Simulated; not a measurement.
# Ti_Al in AlP (F-43m), charge 0

One charge state (0) of a substitutional impurity in AlP (F-43m), run in a cell of 64 host atoms with 1 Al taken out and 1 Ti put in.

Main program and level: unnamed code; plane-wave PAW DFT, HSE06; relaxation and single points of a defect supercell.

In doubt: the hybrid run may have settled on a false gap or state, so the values of those runs are not to be relied on; a hybrid run on one k-point, which bears on gaps, levels and energies.

## Step 1: The starting structure

The cell holds 64 atoms: 31 Al, 32 P and 1 Ti. Its edges and angles: a = 10.867 Å, b = 10.867 Å, c = 10.867 Å, α = 90.0°, β = 90.0°, γ = 90.0°. It derives from AlP (space group F-43m). Nearest the centre at fractional (0.500, 0.500, 0.500): Ti57 at 0.00 Å, P8 at 2.35 Å, P46 at 2.35 Å, P31 at 2.35 Å, P53 at 2.35 Å, Al58 at 3.84 Å, Al60 at 3.84 Å, Al59 at 3.84 Å.

Screening for the image-charge correction: ε∞ = 8.28, ε0 = 10.40, computed on the host (DFPT, PBEsol, on the LDA cell), and a cell off the functional's own equilibrium shifts the ionic part.

The cell's shortest repeat is 10.9 Å.

The total moment is held at 1 μB.

## Step 2: Relaxation, HSE06

Random displacements of about 0.05 Å break the site symmetry at the start, so that the relaxation can reach a distorted minimum if there is one. Forces are taken at the zone centre alone. The electron count is odd, so at least one spin is unpaired; this run locks the moment at 1 μB.

q0_M1.relax_smeared/input.yaml

```yaml
crystal:
  lattice:
    - [10.86749834, 0.0, 0.0]
    - [0.0, 0.0, -10.86749834]
    - [0.0, 10.86749834, 0.0]
  atoms:
    - { symbol: Al, position: [0.0, 0.0, 0.0] }
    - { symbol: Al, position: [0.0, 0.25, 0.25] }
    - { symbol: Al, position: [0.25, 0.0, 0.25] }
    - { symbol: Al, position: [0.25, 0.25, 0.0] }
    - { symbol: P, position: [0.125, 0.125, 0.375] }
    - { symbol: P, position: [0.125, 0.375, 0.125] }
    - { symbol: P, position: [0.375, 0.125, 0.125] }
    - { symbol: P, position: [0.375, 0.375, 0.375] }
    - { symbol: Al, position: [0.0, 0.0, 0.5] }
    - { symbol: Al, position: [0.0, 0.25, 0.75] }
    - { symbol: Al, position: [0.25, 0.0, 0.75] }
    - { symbol: Al, position: [0.25, 0.25, 0.5] }
    - { symbol: P, position: [0.125, 0.125, 0.875] }
    - { symbol: P, position: [0.125, 0.375, 0.625] }
    - { symbol: P, position: [0.375, 0.125, 0.625] }
    - { symbol: P, position: [0.375, 0.375, 0.875] }
    - { symbol: Al, position: [0.0, 0.5, 0.0] }
    - { symbol: Al, position: [0.0, 0.75, 0.25] }
    - { symbol: Al, position: [0.25, 0.5, 0.25] }
    - { symbol: Al, position: [0.25, 0.75, 0.0] }
    - { symbol: P, position: [0.125, 0.625, 0.375] }
    - { symbol: P, position: [0.125, 0.875, 0.125] }
    - { symbol: P, position: [0.375, 0.625, 0.125] }
    - { symbol: P, position: [0.375, 0.875, 0.375] }
    - { symbol: Al, position: [0.0, 0.5, 0.5] }
    - { symbol: Al, position: [0.0, 0.75, 0.75] }
    - { symbol: Al, position: [0.25, 0.5, 0.75] }
    - { symbol: Al, position: [0.25, 0.75, 0.5] }
    - { symbol: P, position: [0.125, 0.625, 0.875] }
    - { symbol: P, position: [0.125, 0.875, 0.625] }
    - { symbol: P, position: [0.375, 0.625, 0.625] }
    - { symbol: P, position: [0.375, 0.875, 0.875] }
    - { symbol: Al, position: [0.5, 0.0, 0.0] }
    - { symbol: Al, position: [0.5, 0.25, 0.25] }
    - { symbol: Al, position: [0.75, 0.0, 0.25] }
    - { symbol: Al, position: [0.75, 0.25, 0.0] }
    - { symbol: P, position: [0.625, 0.125, 0.375] }
    - { symbol: P, position: [0.625, 0.375, 0.125] }
    - { symbol: P, position: [0.875, 0.125, 0.125] }
    - { symbol: P, position: [0.875, 0.375, 0.375] }
    - { symbol: Al, position: [0.5, 0.0, 0.5] }
    - { symbol: Al, position: [0.5, 0.25, 0.75] }
    - { symbol: Al, position: [0.75, 0.0, 0.75] }
    - { symbol: Al, position: [0.75, 0.25, 0.5] }
    - { symbol: P, position: [0.625, 0.125, 0.875] }
    - { symbol: P, position: [0.625, 0.375, 0.625] }
    - { symbol: P, position: [0.875, 0.125, 0.625] }
    - { symbol: P, position: [0.875, 0.375, 0.875] }
    - { symbol: Al, position: [0.5, 0.5, 0.0] }
    - { symbol: Al, position: [0.5, 0.75, 0.25] }
    - { symbol: Al, position: [0.75, 0.5, 0.25] }
    - { symbol: Al, position: [0.75, 0.75, 0.0] }
    - { symbol: P, position: [0.625, 0.625, 0.375] }
    - { symbol: P, position: [0.625, 0.875, 0.125] }
    - { symbol: P, position: [0.875, 0.625, 0.125] }
    - { symbol: P, position: [0.875, 0.875, 0.375] }
    - { symbol: Ti, position: [0.5, 0.5, 0.5], spin: 1.0 }
    - { symbol: Al, position: [0.5, 0.75, 0.75] }
    - { symbol: Al, position: [0.75, 0.5, 0.75] }
    - { symbol: Al, position: [0.75, 0.75, 0.5] }
    - { symbol: P, position: [0.625, 0.625, 0.875] }
    - { symbol: P, position: [0.625, 0.875, 0.625] }
    - { symbol: P, position: [0.875, 0.625, 0.625] }
    - { symbol: P, position: [0.875, 0.875, 0.875] }
  host:
    repeats: [2, 2, 2]
    atoms:
      - { symbol: Al, position: [0.0, 0.0, 0.0] }
      - { symbol: Al, position: [0.0, 0.5, 0.5] }
      # ... 6 more atoms of the perfect host
basis:
  ecutwfc: 420
  xc_grid: 2
hamiltonian:
  xc: hse06
kpoints:
  mp_grid: { grid: [1, 1, 1] }
magnetization:
  spin_polarized: true
  initial_magnetization: 1
  spin_locking: { lock_magnetization: hard }
scf:
  occupations: { method: fermi_dirac, width: 0.01 }
  max_iter: 100
output:
  forces: true
  charged_corrections:
    epsilon: 8.28
    static_epsilon: 10.4
    defect_position: [0.5, 0.5, 0.5]
relax:
  f_tol: 0.01
  max_steps: 80
  random_displacement: { amplitude: 0.05, seed: 6472 }
checkpoint:
  write: "../q0_M1.relax_smeared.run"
  compress: false
  write_wavefunctions: true
  write_every: 100000
```

Started as:

```bash
dft run input.yaml --threads 4 --pin off --max-ram 11304MiB --backend cpu --events-out ev --progress --plain --runs-dir out
```

Numbers of over 12 decimals in the logs are rounded to 6 here.

Output:

```text
[... repeated set-up lines and file paths are left out, and long positions are rounded to six places ...]
exact exchange: scf.exx.singularity resolves to wigner_seitz, which cuts the screened interaction at the faces of the exchange supercell's Wigner-Seitz cell, so that each pair interacts once, at the shortest of its separations (the periodic images that this [...]
Engine: dft, aarch64-unknown-linux-gnu
Pseudopotentials: kind: paw
Pseudopotential: Al, paw, valence charge 3, recommended cutoff 420 eV (normal), Al.paw
Pseudopotential: P, paw, valence charge 5, recommended cutoff 420 eV (normal), P.paw
Pseudopotential: Ti, paw, valence charge 12, recommended cutoff 420 eV (normal), Ti.paw
Functional definition: HSE06
  parameter a = 0.25
  parameter omega = 0.11/bohr
  exchange = pbe_x - a*pbe_x_sr(omega) + a*exact_x_sr(omega)
  correlation = pbe_c
Crystal: 64 atoms, lattice volume = 1283.479 Å³
Basis set: ecut = 420 eV, 25173 PW (Γ), exchange–correlation on 150×150×150 points (8 copies of the dense FFT grid, shifted against one another)
Bands: 197, of which v1, the nominal top of the filled ones, is band 133 counted from 1 (132 counted from 0)
Symmetry: 1 space group operations
k-points: 1
Non-local potential: Al, projectors of the file, l = 0: 2, l = 1: 2, l = 2: 1
Non-local potential: P, projectors of the file, l = 0: 2, l = 1: 2, l = 2: 2
Non-local potential: Ti, projectors of the file, l = 0: 3, l = 1: 2, l = 2: 3, l = 3: 1
PAW form: soft (Blöchl's): semilocal exchange-correlation on the pseudo side does not see the compensation charge
PAW frozen core: Al, regenerated for the run's functional, and the local potential with it (the file was generated under x = pbe(κ = 0.804, μ = 0.219515), c = pbe(β = 0.066725))
PAW frozen core: P, regenerated for the run's functional, and the local potential with it (the file was generated under x = pbe(κ = 0.804, μ = 0.219515), c = pbe(β = 0.066725))
PAW frozen core: Ti, regenerated for the run's functional, and the local potential with it (the file was generated under x = pbe(κ = 0.804, μ = 0.219515), c = pbe(β = 0.066725))
PAW one-centre angular grid: Al, 110 points (default); XC on 64 Gauss nodes
PAW one-centre angular grid: P, 110 points (default); XC on 64 Gauss nodes
PAW one-centre angular grid: Ti, 590 points (default); XC on 64 Gauss nodes
Initial density: superposition of atomic densities (chi_scale 0.1, normalization cell)
Starting moments: Σ|m| = 1 μB on 1 of 64 sites
Initial wavefunctions: pseudopotential atomic-orbital guess
Functional: x = pbe(κ = 0.804, μ = 0.219515), c = pbe(β = 0.066725), warm-up for x = pbe(κ = 0.804, μ = 0.219515) + 0.25 (exact − pbe) at short range (hse, ω = 0.207870 Å⁻¹), c = pbe(β = 0.066725); [...]
iter 1 solved again at ethr=1.68e-2 eV; its pass at ethr=1.00e-1 eV (dr2=4.44e1 eV) is discarded
SCF iter   1: F=—  HF=-43390.822014 eV  |F-HF|=—  |Δ(HF+E_count)|=         —  Δρ=2.49e-2 (↑2.49e-2 ↓2.48e-2)  dr2=4.45e1  dr2_m=1.10e-1  M=1.000 μB ∫|m|=1.128 μB  β_m=0.30  ethr=1.68e-2  ⟨swp⟩=4.0  Hψ=2288  notcnv=0
preconditioner: auto → Kerker (q_TF=auto, 2.097 Å⁻¹)  [metal: Δε(μ)=0.018 eV  Ē_g=8.718 eV  σ=0.010 eV  W_gap=0.43  n_scr=202 (ndim 8)  ℏωp=16.6 eV  f_vac=0.000  D(μ)=40.93/eV (n_scr^D=304)]
spin=Collinear: Kerker preconditioning applied to the charge; magnetization (m = ρ↑ − ρ↓) channel mixes plain (no charge-response kernel on spin).
SCF iter   2: F=—  HF=-43384.822586 eV  |F-HF|=—  |Δ(HF+E_count)|=    6.00e0  Δρ=1.89e-2 (↑1.89e-2 ↓1.89e-2)  dr2=2.54e1  dr2_m=6.63e-2  M=1.000 μB ∫|m|=1.154 μB  β_m=0.65  ethr=1.68e-2  ⟨swp⟩=2.0  Hψ=788  notcnv=0
SCF iter   3: F=—  HF=-43380.236807 eV  |F-HF|=—  |Δ(HF+E_count)|=    4.59e0  Δρ=1.49e-2 (↑1.49e-2 ↓5.09e-3)  dr2=1.55e1  dr2_m=3.40e-1  M=1.000 μB ∫|m|=1.112 μB  β_m=0.50  ethr=9.57e-3  ⟨swp⟩=8.5  Hψ=1123  notcnv=0
SCF iter   4: F=—  HF=-43379.148880 eV  |F-HF|=—  |Δ(HF+E_count)|=    1.09e0  Δρ=8.55e-3 (↑8.55e-3 ↓6.03e-3)  dr2=7.58e0  dr2_m=3.16e-2  M=1.000 μB ∫|m|=1.301 μB  β_m=0.39  ethr=5.84e-3  ⟨swp⟩=7.0  Hψ=1020  notcnv=0  defer=7
SCF iter   5: F=—  HF=-43378.646482 eV  |F-HF|=—  |Δ(HF+E_count)|=   5.02e-1  Δρ=3.40e-3 (↑3.40e-3 ↓1.64e-3)  dr2=1.02e0  dr2_m=1.82e-2  M=1.000 μB ∫|m|=1.222 μB  β_m=0.37  ethr=2.86e-3  ⟨swp⟩=5.0  Hψ=808  notcnv=0  defer=1
SCF iter   6: F=—  HF=-43378.580720 eV  |F-HF|=—  |Δ(HF+E_count)|=   6.58e-2  Δρ=1.80e-3 (↑1.80e-3 ↓5.84e-4)  dr2=1.12e-1  dr2_m=8.10e-3  M=1.000 μB ∫|m|=1.205 μB  β_m=0.40  ethr=3.84e-4  ⟨swp⟩=6.0  Hψ=1049  notcnv=0  defer=16
SCF iter   7: F=—  HF=-43378.586519 eV  |F-HF|=—  |Δ(HF+E_count)|=   5.80e-3  Δρ=8.33e-4 (↑8.33e-4 ↓3.23e-4)  dr2=1.81e-2  dr2_m=2.47e-3  M=1.000 μB ∫|m|=1.199 μB  β_m=0.49  ethr=4.23e-5  ⟨swp⟩=5.5  Hψ=947  notcnv=0  defer=16
SCF iter   8: F=—  HF=-43378.590812 eV  |F-HF|=—  |Δ(HF+E_count)|=   4.29e-3  Δρ=3.77e-4 (↑3.77e-4 ↓2.06e-4)  dr2=3.94e-3  dr2_m=5.99e-4  M=1.000 μB ∫|m|=1.201 μB  β_m=0.47  ethr=6.83e-6  ⟨swp⟩=6.0  Hψ=1193  notcnv=0  defer=16
SCF iter   9: F=—  HF=-43378.592026 eV  |F-HF|=—  |Δ(HF+E_count)|=   1.21e-3  Δρ=2.28e-4 (↑2.28e-4 ↓1.04e-4)  dr2=2.07e-3  dr2_m=2.14e-4  M=1.000 μB ∫|m|=1.205 μB  β_m=0.40  ethr=1.49e-6  ⟨swp⟩=5.5  Hψ=1173  notcnv=0  defer=16
SCF iter  10: F=—  HF=-43378.592033 eV  |F-HF|=—  |Δ(HF+E_count)|=   7.35e-6  Δρ=1.23e-4 (↑1.23e-4 ↓6.04e-5)  dr2=3.64e-4  dr2_m=7.66e-5  M=1.000 μB ∫|m|=1.207 μB  β_m=0.41  ethr=7.79e-7  ⟨swp⟩=6.0  Hψ=864  notcnv=0  defer=14
SCF iter  11: F=—  HF=-43378.592104 eV  |F-HF|=—  |Δ(HF+E_count)|=   7.04e-5  Δρ=5.54e-5 (↑5.54e-5 ↓3.32e-5)  dr2=8.19e-5  dr2_m=1.68e-5  M=1.000 μB ∫|m|=1.208 μB  β_m=0.41  ethr=1.37e-7  ⟨swp⟩=4.5  Hψ=872  notcnv=0  defer=11
SCF iter  12: F=—  HF=-43378.592114 eV  |F-HF|=—  |Δ(HF+E_count)|=   9.81e-6  Δρ=3.22e-5 (↑3.22e-5 ↓2.57e-5)  dr2=3.62e-5  dr2_m=5.06e-6  M=1.000 μB ∫|m|=1.208 μB  β_m=0.44  ethr=3.09e-8  ⟨swp⟩=4.5  Hψ=799  notcnv=0  defer=11
SCF iter  13: F=—  HF=-43378.592125 eV  |F-HF|=—  |Δ(HF+E_count)|=   1.14e-5  Δρ=3.86e-5 (↑3.86e-5 ↓1.05e-5)  dr2=3.56e-5  dr2_m=5.38e-6  M=1.000 μB ∫|m|=1.209 μB  β_m=0.40  ethr=1.37e-8  ⟨swp⟩=5.0  Hψ=786  notcnv=0  defer=10
SCF iter  14: F=—  HF=-43378.592128 eV  |F-HF|=—  |Δ(HF+E_count)|=   2.68e-6  Δρ=2.69e-5 (↑2.69e-5 ↓7.00e-6)  dr2=2.15e-5  dr2_m=2.63e-6  M=1.000 μB ∫|m|=1.209 μB  β_m=0.37  ethr=1.34e-8  ⟨swp⟩=4.0  Hψ=745  notcnv=0  defer=10
SCF iter  15: F=—  HF=-43378.592129 eV  |F-HF|=—  |Δ(HF+E_count)|=   1.10e-6  Δρ=1.90e-5 (↑1.90e-5 ↓6.52e-6)  dr2=8.32e-6  dr2_m=1.21e-6  M=1.000 μB ∫|m|=1.209 μB  β_m=0.38  ethr=8.11e-9  ⟨swp⟩=4.5  Hψ=733  notcnv=0  defer=9
[...]
hybrid outer 2: dexx = +9.792e-5 eV, tail = 3.05e-7 eV, Δε = 7.80e-3 eV (about 4.22e-4 eV left of the loop's levels), ΔF = 1.19e-2 eV/Å (tail 1.47e-3)
this state was not tested for a lower state beside it, because the functional holds exact exchange (a hybrid, or Hartree-Fock), whose exchange loop this test does not read (fock_operator); [...]
relax step   1: F+E_penalty+E_count = -43410.80146948 eV  Δ(F+E_penalty+E_count) = +0.000e0 eV  max|allowed force component| = 1.483e0 eV/Å  Δτ_max = 0.0000 Å  (38 SCF iters, accepted)
[... the SCF cycles and remarks between the steps are left out from here to the last step ...]
relax step   2: F+E_penalty+E_count = -43411.79043647 eV  Δ(F+E_penalty+E_count) = -9.890e-1 eV  max|allowed force component| = 3.801e-1 eV/Å  Δτ_max = 0.0970 Å  (26 SCF iters, dr2 threshold 1.00e-4 eV, accepted)
relax step   3: F+E_penalty+E_count = -43411.88247536 eV  Δ(F+E_penalty+E_count) = -9.204e-2 eV  max|allowed force component| = 6.467e-2 eV/Å  Δτ_max = 0.0298 Å  (17 SCF iters, dr2 threshold 9.03e-6 eV, accepted)
relax step   4: F+E_penalty+E_count = -43411.88353266 eV  Δ(F+E_penalty+E_count) = -1.057e-3 eV  max|allowed force component| = 4.365e-2 eV/Å  Δτ_max = 0.0214 Å  (34 SCF iters, dr2 threshold 2.61e-7 eV, accepted)
relax step   5: F+E_penalty+E_count = -43411.88432889 eV  Δ(F+E_penalty+E_count) = -7.962e-4 eV  max|allowed force component| = 4.468e-3 eV/Å  Δτ_max = 0.0087 Å  (30 SCF iters, dr2 threshold 1.19e-7 eV, accepted)
iter 1 solved again at ethr=1.00e-12 eV; its pass at ethr=1.00e-1 eV (dr2=2.37e-10 eV) is discarded
SCF iter   1: F=—  HF=-43411.884329 eV  |F-HF|=—  |Δ(HF+E_count)|=         —  Δρ=6.66e-8 (↑6.66e-8 ↓2.33e-8)  dr2=2.88e-10  dr2_m=1.24e-11  M=1.000 μB ∫|m|=1.260 μB  β_m=0.30  ethr=7.74e-12 (applied; sched 1.00e-12)  ⟨swp⟩=18.0  Hψ=1648  notcnv=0
SCF iter   2: F=-43411.884329 eV  HF=-43411.884329 eV  |F-HF|=2.91e-11  |Δ(HF+E_count)|=  2.91e-11  Δρ=6.52e-8 (↑6.52e-8 ↓1.18e-8)  dr2=5.06e-11  dr2_m=1.32e-11  M=1.000 μB ∫|m|=1.260 μB  ethr=4.10e-12 (applied; sched 1.00e-12)  ⟨swp⟩=2.0  Hψ=659  notcnv=0
SCF 16 converged in 2 iterations: F = -43411.884329 eV  dr2 = 5.06e-11
  Residual-converged pass: ⟨swp⟩=1.5  Hψ=395  notcnv=0  max |occ|·‖R‖ = 3.5e-6 eV (tolerance 6.7e-6 eV)  dr2=5.12e-11  dr2_m=1.34e-11  dr2_onsite=1.60e-11  max |Δocc| = 0.0e0
hybrid outer 1: dexx = +5.197e-11 eV, tail = 1.59e-10 eV
SCF iter   1: F=—  HF=-43411.884329 eV  |F-HF|=—  |Δ(HF+E_count)|=         —  Δρ=8.87e-8 (↑8.87e-8 ↓1.58e-8)  dr2=1.11e-10  dr2_m=2.36e-11  M=1.000 μB ∫|m|=1.260 μB  β_m=0.30  ethr=6.41e-12 (applied; sched 2.54e-12)  ⟨swp⟩=16.0  Hψ=1036  notcnv=0
SCF iter   2: F=-43411.884329 eV  HF=-43411.884329 eV  |F-HF|=2.91e-11  |Δ(HF+E_count)|=    0.00e0  Δρ=8.12e-8 (↑8.12e-8 ↓1.01e-8)  dr2=4.53e-11  dr2_m=2.12e-11  M=1.000 μB ∫|m|=1.260 μB  ethr=4.10e-12 (applied; sched 1.00e-12)  ⟨swp⟩=2.0  Hψ=659  notcnv=0
SCF 17 converged in 2 iterations: F = -43411.884329 eV  dr2 = 4.53e-11
  Residual-converged pass: ⟨swp⟩=2.5  Hψ=493  notcnv=0  max |occ|·‖R‖ = 4.0e-7 eV (tolerance 5.5e-7 eV)  dr2=4.72e-11  dr2_m=2.17e-11  dr2_onsite=2.59e-11  max |Δocc| = 0.0e0
hybrid outer 2: dexx = +3.711e-11 eV, tail = 1.84e-10 eV, first dr2_mag = 2.36e-11 eV (risen), Δε = 9.98e-6 eV (about 2.52e-5 eV left of the loop's levels), ΔF = 8.10e-6 eV/Å (tail 3.56e-4)
this state was not tested for a lower state beside it, because the functional holds exact exchange (a hybrid, or Hartree-Fock), whose exchange loop this test does not read (fock_operator); [...]
relax step   6: F+E_penalty+E_count = -43411.88432889 eV  Δ(F+E_penalty+E_count) = -2.401e-10 eV  max|allowed force component| = 4.469e-3 eV/Å  Δτ_max = 0.0000 Å  (4 SCF iters, accepted)
hybrid SCF converged: 2 outer / 4 inner (+0 warm-up), last move |dexx| = 3.71e-11 eV, tail = 1.84e-10 eV
Magnetization: 1.0000 μB (133.0000 up, 132.0000 down)
Absolute magnetization: 1.2546 μB (∫|ρ↑−ρ↓|, with the PAW one-centre terms)
Spin contamination: 0.0097 ħ² per cell (⟨S²⟩ above its minimum at these occupations)
Per-site moments (μB) at R_I (Å): [(-1.8531873825156018e-5, 0.970171), (2.9866532572291736e-5, 0.969968), (-6.810666578207123e-5, 0.969524), [... 61 left out ...]
Free energy (F): -43411.884329 eV
Harris-Foulkes:  -43411.884329 eV  (|F-HF|=2.91e-11)
Internal energy: -43411.884329 eV  (E = F + TS)
E sigma→0 (E₀):  -43411.884329 eV
Fermi energy:    6.152772 (↑ 6.153131, ↓ 5.886607) eV
--- Per-component energies (eV) ---
  E_band       = -305.166432
  E_kinetic    = 3288.263755
  E_local      = -4288.055714  (includes V_loc(G=0)·N_el)
  E_nonlocal   = 1406.531211
  E_hartree    = 1537.560707
  E_xc         = -2711.354927
  E_vxc        = -2439.580740  (∫ρ·V_xc dr)
  E_exx        = -419.068328  (= α·E_x^exact, valence–valence)
  E_paw        = -33979.472985  (= ΣΔE_a)
  E_vpaw       = -509.309719  (= ΣTr[D̂ρ^β])
  E_aug_tail   = 0.000162  (compensation charges beyond the density's cutoff)
  E_ewald      = -8242.305114
  E_core_change = -3.983095  (= ΣΔE_core)
  E_smearing   = -0.000000  (= −TS)
  E_closure    = 0.000000  (closes the sum)
  Σ components = -43411.884329   (vs F -43411.884329, Δ=7.28e-12)
--- Forces (eV/Å), atoms counted from 1 ---
  atom   1  Al    -0.00217457    -0.00114481    -0.00061285
  atom   2  Al    -0.00014944     0.00110144     0.00056913
  [... 5 atoms left out ...]
  atom   8  P      0.00167643    -0.00308245     0.00027116
  [... 3 atoms left out ...]
  atom  12  Al     0.00138143    -0.00061643     0.00007395
  [... 6 atoms left out ...]
  atom  19  Al     0.00067056     0.00303875     0.00239580
  [... 7 atoms left out ...]
  atom  27  Al     0.00155691    -0.00076358    -0.00160815
  [... 3 atoms left out ...]
  atom  31  P     -0.00062990     0.00112064    -0.00034129
  [... 10 atoms left out ...]
  atom  42  Al    -0.00110275    -0.00082063     0.00159995
  [... 1 atom left out ...]
  atom  44  Al    -0.00021719    -0.00211638     0.00226443
  [... 1 atom left out ...]
  atom  46  P     -0.00022041    -0.00159113    -0.00135304
  [... 6 atoms left out ...]
  atom  53  P      0.00063598    -0.00172237     0.00356644
  [... 3 atoms left out ...]
  atom  57  Ti     0.00304939     0.00368708    -0.00045141
  [... 7 atoms left out ...]
  max |Σ_I F_I| component: 1.57e-5 eV/Å
--- Band table (eV) ---
  k-point 0 ↑: bands = ["-55.9424", "-30.6924", "-30.6923", "-30.6784", [... 171 left out ...] "10.3582", "10.3604", "10.3885", "10.3925"]
  k-point 0 ↓: bands = ["-54.9962", "-30.3606", "-29.2824", "-29.2823", [... 171 left out ...] "10.3928", "10.3930", "10.4048", "10.4244"]
  guard bands above this table: 18 of the run's 197 bands. The solve was not asked for them (output.publish_guard_bands: true or output.eigenvalues: true publishes all)
--- Relaxed structure (6 steps of the walk, 6 accepted, 0 SCFs on fresh bases) ---
  F+E_penalty+E_count = -43411.88432889 eV   max|allowed force component| = 4.469e-3 eV/Å
  atoms:
    - { symbol: Al, position: [0.000267, 0.000365, -0.000185] }
    - { symbol: Al, position: [-3.209403724052208e-6, 0.250659, 0.249700] }
    [... 5 atoms left out ...]
    - { symbol: P, position: [0.372232, 0.369835, 0.371837] }
    [... 3 atoms left out ...]
    - { symbol: Al, position: [0.248556, 0.248326, 0.500154] }
    [... 6 atoms left out ...]
    - { symbol: Al, position: [0.249856, 0.500161, 0.249419] }
    [... 7 atoms left out ...]
    - { symbol: Al, position: [0.249933, 0.500543, 0.750083] }
    [... 3 atoms left out ...]
    - { symbol: P, position: [0.372357, 0.630783, 0.627636] }
    [... 10 atoms left out ...]
    - { symbol: Al, position: [0.499845, 0.248436, 0.751397] }
    [... 1 atom left out ...]
    - { symbol: Al, position: [0.751807, 0.248448, 0.499410] }
    [... 1 atom left out ...]
    - { symbol: P, position: [0.628018, 0.369968, 0.627602] }
    [... 6 atoms left out ...]
    - { symbol: P, position: [0.628120, 0.630836, 0.371835] }
    [... 3 atoms left out ...]
    - { symbol: Ti, position: [0.500127, 0.500358, 0.499602] }
    [... 7 atoms left out ...]
```

The job ended after 22 min (4 threads of Arm Neoverse V1, shared host; peak memory 3 GiB).

Step by step:

```csv
step,energy less that of the first step (eV),largest force component (eV/Å)
1,0.0000,1.4830
2,-0.9890,0.3801
3,-1.0810,0.0647
4,-1.0821,0.0436
5,-1.0829,0.0045
6,-1.0829,0.0045
```

The atoms that moved most (Å, from the sites as typed, ahead of the random displacement, the mean shift of all atoms taken out):

```csv
atom,dx,dy,dz,length
P8,-0.032,-0.032,0.060,0.075
P53,0.032,-0.032,-0.060,0.075
P31,-0.031,0.031,-0.059,0.074
P46,0.030,0.031,0.059,0.073
Al12,-0.018,0.004,0.022,0.029
Al50,-0.004,-0.018,-0.022,0.029
Al34,0.004,-0.018,0.022,0.028
Al28,-0.018,-0.003,-0.022,0.028
```

The largest force component ends at 0.0045 eV/Å, within the tolerance of 0.01 eV/Å. The energy fell by 1.08 eV, counted from the randomly displaced start.

Neighbours of Ti57 at the end:

```csv
atom,distance (Å)
P8,2.423
P31,2.423
P53,2.424
P46,2.424
Al19,3.846
Al51,3.847
Al27,3.847
Al59,3.848
Al34,3.869
Al50,3.869
Al28,3.869
Al44,3.870
Al12,3.870
Al60,3.870
Al42,3.871
Al58,3.871
```

(Continued in part 2 of 2.)

[Logs are printed without paths, hosts, clocks, repeated set-up lines and the standing remarks that a program may print on its own settings, such as how far it seeks lower states.]

[Hosts, paths, dates, database ids (printed as entryN), source tags and the programs' standing remarks are cut or masked in the printed files.]

[A defect's name tells the site on which it was built; relaxed atoms can leave that site.]

[For some hosts the program warned that the k-mesh of the response run may be too coarse for force constants and the static dielectric constant; such warnings are not shown here.]
